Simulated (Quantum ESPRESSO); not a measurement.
# Monolayer T-TaS2, strain +2 %: surface electronic structure, part 4 of 4

How far below the vacuum do the levels of monolayer T-TaS2, strain +2 % lie, and where along the normal do they sit? The plain 1×1 cell leaves out the charge-density wave that the real sheet forms. Spin–orbit coupling is left out of the bands unless a step names it.

Quantum ESPRESSO 7.5; DFT, PBEsol, plane waves, ultrasoft GBRV pseudopotentials, scalar-relativistic.

So far, work function, upper face (eV): step 4 (planar potential and vacuum level) 5.07.

### 5. Bands by layer (continued)

A(k,E), middle over k along the path and E. Zero: Fermi level.

Values in eV⁻¹, 12 rows by 16 columns, each cell a mean:
```
0.90 0.52 0.38 0.78 0.94 1.04 1.19 1.13 0.83 0.93 0.99 0.44 0.36 0.57 0.64 0.92
0.23 0.69 1.16 0.75 0.46 0.28 0.13 0.19 0.50 0.46 0.32 0.83 1.26 0.97 0.40 0.22
1.63 1.21 0.76 0.85 0.67 0.19 0.11 0.13 0.35 1.16 1.77 1.71 1.45 1.65 1.97 1.73
1.23 1.37 1.34 1.04 1.07 1.11 0.69 0.95 1.26 0.66 0.25 0.16 0.14 0.16 0.51 1.13
0.13 0.17 0.35 0.67 0.77 1.14 1.85 1.43 0.83 0.64 0.32 0.18 0.14 0.43 0.42 0.14
0.06 0.06 0.08 0.11 0.16 0.37 0.44 0.48 0.28 0.29 0.52 0.57 0.51 0.22 0.07 0.06
0.08 0.11 0.25 0.29 0.57 0.63 0.33 0.46 0.63 0.57 0.55 0.40 0.32 0.22 0.11 0.08
0.74 0.52 0.40 0.65 0.48 0.21 0.24 0.21 0.33 0.27 0.25 0.38 0.38 0.50 0.59 0.74
0.47 0.85 0.99 0.61 0.69 1.11 1.31 1.25 0.87 0.80 0.91 0.91 0.87 0.85 0.81 0.48
0.78 0.64 0.88 1.20 1.06 0.44 0.23 0.29 0.77 1.11 0.70 0.38 0.26 0.29 0.39 0.75
0.19 0.28 0.19 0.14 0.29 0.60 0.66 0.65 0.46 0.21 0.38 0.41 0.22 0.28 0.35 0.22
0.03 0.04 0.04 0.04 0.04 0.06 0.07 0.06 0.05 0.04 0.04 0.11 0.24 0.17 0.06 0.03
```
Columns: k along the path (Å⁻¹) from 0 to 2.90; rows upwards: E (eV) from -7.7 to 4.35.

Peaks of A(k,E) at the labelled points: for each region the eleven nearest the zero at most, each over 6 % of that point's highest, and the highest may be left out; weight and spread sum the levels within three half widths or 0.3 eV, so near peaks share levels. Peaks of the spectral function, the first 40 of 59 rows:

```
point  weight on  E (eV)  A (1/eV)  weight near the peak  rms spread of levels (eV)
    K      total   -5.36     8.246                     6                      0.092
    K      total   -3.56     8.448                     6                      0.082
    K      total    1.02     3.813                     2                      0.001
    K      total    1.64     6.712                     4                      0.001
    K      total    4.26     6.413                     4                      0.001
    K        top   -5.36      2.16                 1.594                      0.094
    K        top   -3.54     2.523                 1.841                      0.086
    K        top    1.04     0.299                 0.125                      0.001
    K        top    1.64     0.967                 0.588                      0.001
    K        top    4.26     1.168                  0.73                      0.001
    K     middle   -5.36     1.575                 1.097                      0.084
    K     middle    -3.6     1.995                 1.281                      0.049
    K     middle    1.02     2.227                 1.197                      0.001
    K     middle    1.64     3.579                 2.128                      0.001
    K     middle    4.26     2.683                 1.671                      0.001
    Γ      total   -6.16     3.282                     2                      0.001
    Γ      total   -4.18     6.497                     4                          0
    Γ      total   -2.52      3.45                     2                          0
    Γ      total   -0.96     6.821                     4                          0
    Γ      total   -0.06     7.015                     4                      0.002
    Γ      total    0.56     3.934                     2                      0.001
    Γ      total     4.1     8.789                     8                      0.246
    Γ        top   -6.16     0.816                 0.499                      0.001
    Γ        top   -4.18     1.289                 0.786                          0
    Γ        top   -2.52     1.076                 0.632                          0
    Γ        top   -0.96     2.624                 1.606                          0
    Γ        top   -0.06     0.797                 0.368                      0.002
    Γ        top    0.58     0.922                 0.508                      0.001
    Γ        top     4.1      2.59                 2.416                      0.248
    Γ     middle   -6.16     1.379                 0.844                      0.001
    Γ     middle   -4.18     2.764                 1.715                          0
    Γ     middle   -2.54     0.639                 0.351                          0
    Γ     middle   -0.94     0.605                 0.236                          0
    Γ     middle   -0.06     4.031                 2.464                      0.002
    Γ     middle    0.56     1.259                 0.552                      0.001
    Γ     middle    4.06     2.451                 1.747                      0.194
    M      total    -6.8     3.276                     2                      0.001
    M      total    -4.8     3.888                     4                      0.272
    M      total    -4.2     5.567                     4                      0.098
    M      total   -2.82     3.688                     2                          0
```

States with weight above 0.08 nearest the zero at K of the zone, within the window kept, -6.8 to 4.4 eV (levels that the program groups as degenerate share a row):

| E (eV) | weight, total | weight, top | weight, middle | spin |
| --- | --- | --- | --- | --- |
| -3.60 | 2.00 | 0.54 | 0.58 | up |
| -3.60 | 2.00 | 0.54 | 0.58 | down |
| -3.43 | 1.00 | 0.38 | 0.06 | down |
| -3.43 | 1.00 | 0.38 | 0.06 | up |
| 1.00 | 1.00 | 0.06 | 0.60 | up |
| 1.01 | 1.00 | 0.06 | 0.60 | down |
| 1.64 | 2.00 | 0.29 | 1.06 | up |
| 1.64 | 2.00 | 0.29 | 1.06 | down |
| 4.25 | 2.00 | 0.36 | 0.83 | up |
| 4.25 | 2.00 | 0.36 | 0.83 | down |

States with weight above 0.08 nearest the zero at Γ of the zone, within the window kept, -6.8 to 4.4 eV (levels that the program groups as degenerate share a row):

```csv
E (eV),"weight, total","weight, top","weight, middle",spin
-2.53,1.00,0.32,0.17,down
-2.53,1.00,0.32,0.17,up
-0.97,2.00,0.80,0.12,down
-0.97,2.00,0.80,0.12,up
-0.07,2.00,0.18,1.23,up
-0.07,2.00,0.18,1.23,down
0.57,1.00,0.25,0.28,up
0.58,1.00,0.25,0.28,down
4.05,2.00,0.59,0.72,up
4.06,2.00,0.59,0.72,down
```

States with weight above 0.08 nearest the zero at M of the zone, within the window kept, -6.8 to 4.4 eV (levels that the program groups as degenerate share a row):

| E (eV) | weight, total | weight, top | weight, middle | spin |
| --- | --- | --- | --- | --- |
| -2.83 | 1.00 | 0.30 | 0.20 | down |
| -2.83 | 1.00 | 0.30 | 0.20 | up |
| -2.19 | 1.00 | 0.33 | 0.10 | down |
| -2.19 | 1.00 | 0.33 | 0.10 | up |
| -0.99 | 1.00 | 0.20 | 0.32 | up |
| -0.99 | 1.00 | 0.20 | 0.32 | down |
| 2.14 | 1.00 | 0.01 | 0.84 | up |
| 2.15 | 1.00 | 0.01 | 0.84 | down |
| 2.60 | 1.00 | 0.03 | 0.72 | up |
| 2.60 | 1.00 | 0.03 | 0.72 | down |

### 6. Summary of results

```json
{"work function": "5.07 eV"}
```

The Fermi level of monolayer T-TaS2, strain +2 % lies 5.07 eV below the vacuum. This material forms a charge-density wave below an ordering temperature, which the 1×1 cell can't hold. The k-mesh is coarse for a metal, so the DOS at the Fermi level and fine peaks carry mesh artefacts. The strain counts from the parent's lattice, not from this functional's own. Small or evenly spaced maxima in the DOS and spectra can be ripples of the k-mesh. Spin–orbit coupling is left out, which matters for the heavy atoms here.

Wall times in the study that this comes from, which may hold more runs than are used here (TaS2, 3 atoms, cutoff 544.2 eV), on shared hosts:

| program | run | level | k-mesh | hardware | wall time |
| --- | --- | --- | --- | --- | --- |
| Quantum ESPRESSO's pw.x | relaxation of atoms | PBEsol+D3(BJ), spin-polarised | 6×6×1 | 4 MPI ranks of Intel Xeon at 2.50GHz (Skylake/Cascade Lake) | 3.2 min |
| Quantum ESPRESSO's pw.x | SCF | PBEsol, spin-polarised | 12×12×1 | 4 MPI ranks of Intel Xeon at 2.50GHz (Skylake/Cascade Lake) | 81 s |
| Quantum ESPRESSO's pp.x and average.x | post-processing | PBEsol | 12×12×1 | 1 thread of Intel Xeon at 2.50GHz (Skylake/Cascade Lake) | 5.2 s |
| Quantum ESPRESSO's pw.x | bands at fixed density | PBEsol, spin-polarised | – | 4 MPI ranks of Intel Xeon at 2.50GHz (Skylake/Cascade Lake) | 74 s |

Each time is that of one step. Some steps read the files of earlier runs, which need not all be listed here.

[Logs are printed without paths, hosts, clocks, repeated set-up lines and the standing remarks that a program may print on its own settings, such as how far it seeks lower states.]

[Hosts, paths, dates, database ids (printed as entryN), source tags and the programs' standing remarks are cut or masked in the printed files.]

[Maps of the electrostatic potential energy from the unnamed code leave out the sawtooth potential of an applied field or a dipole correction, so their vacuum need not be flat; work functions include it.]
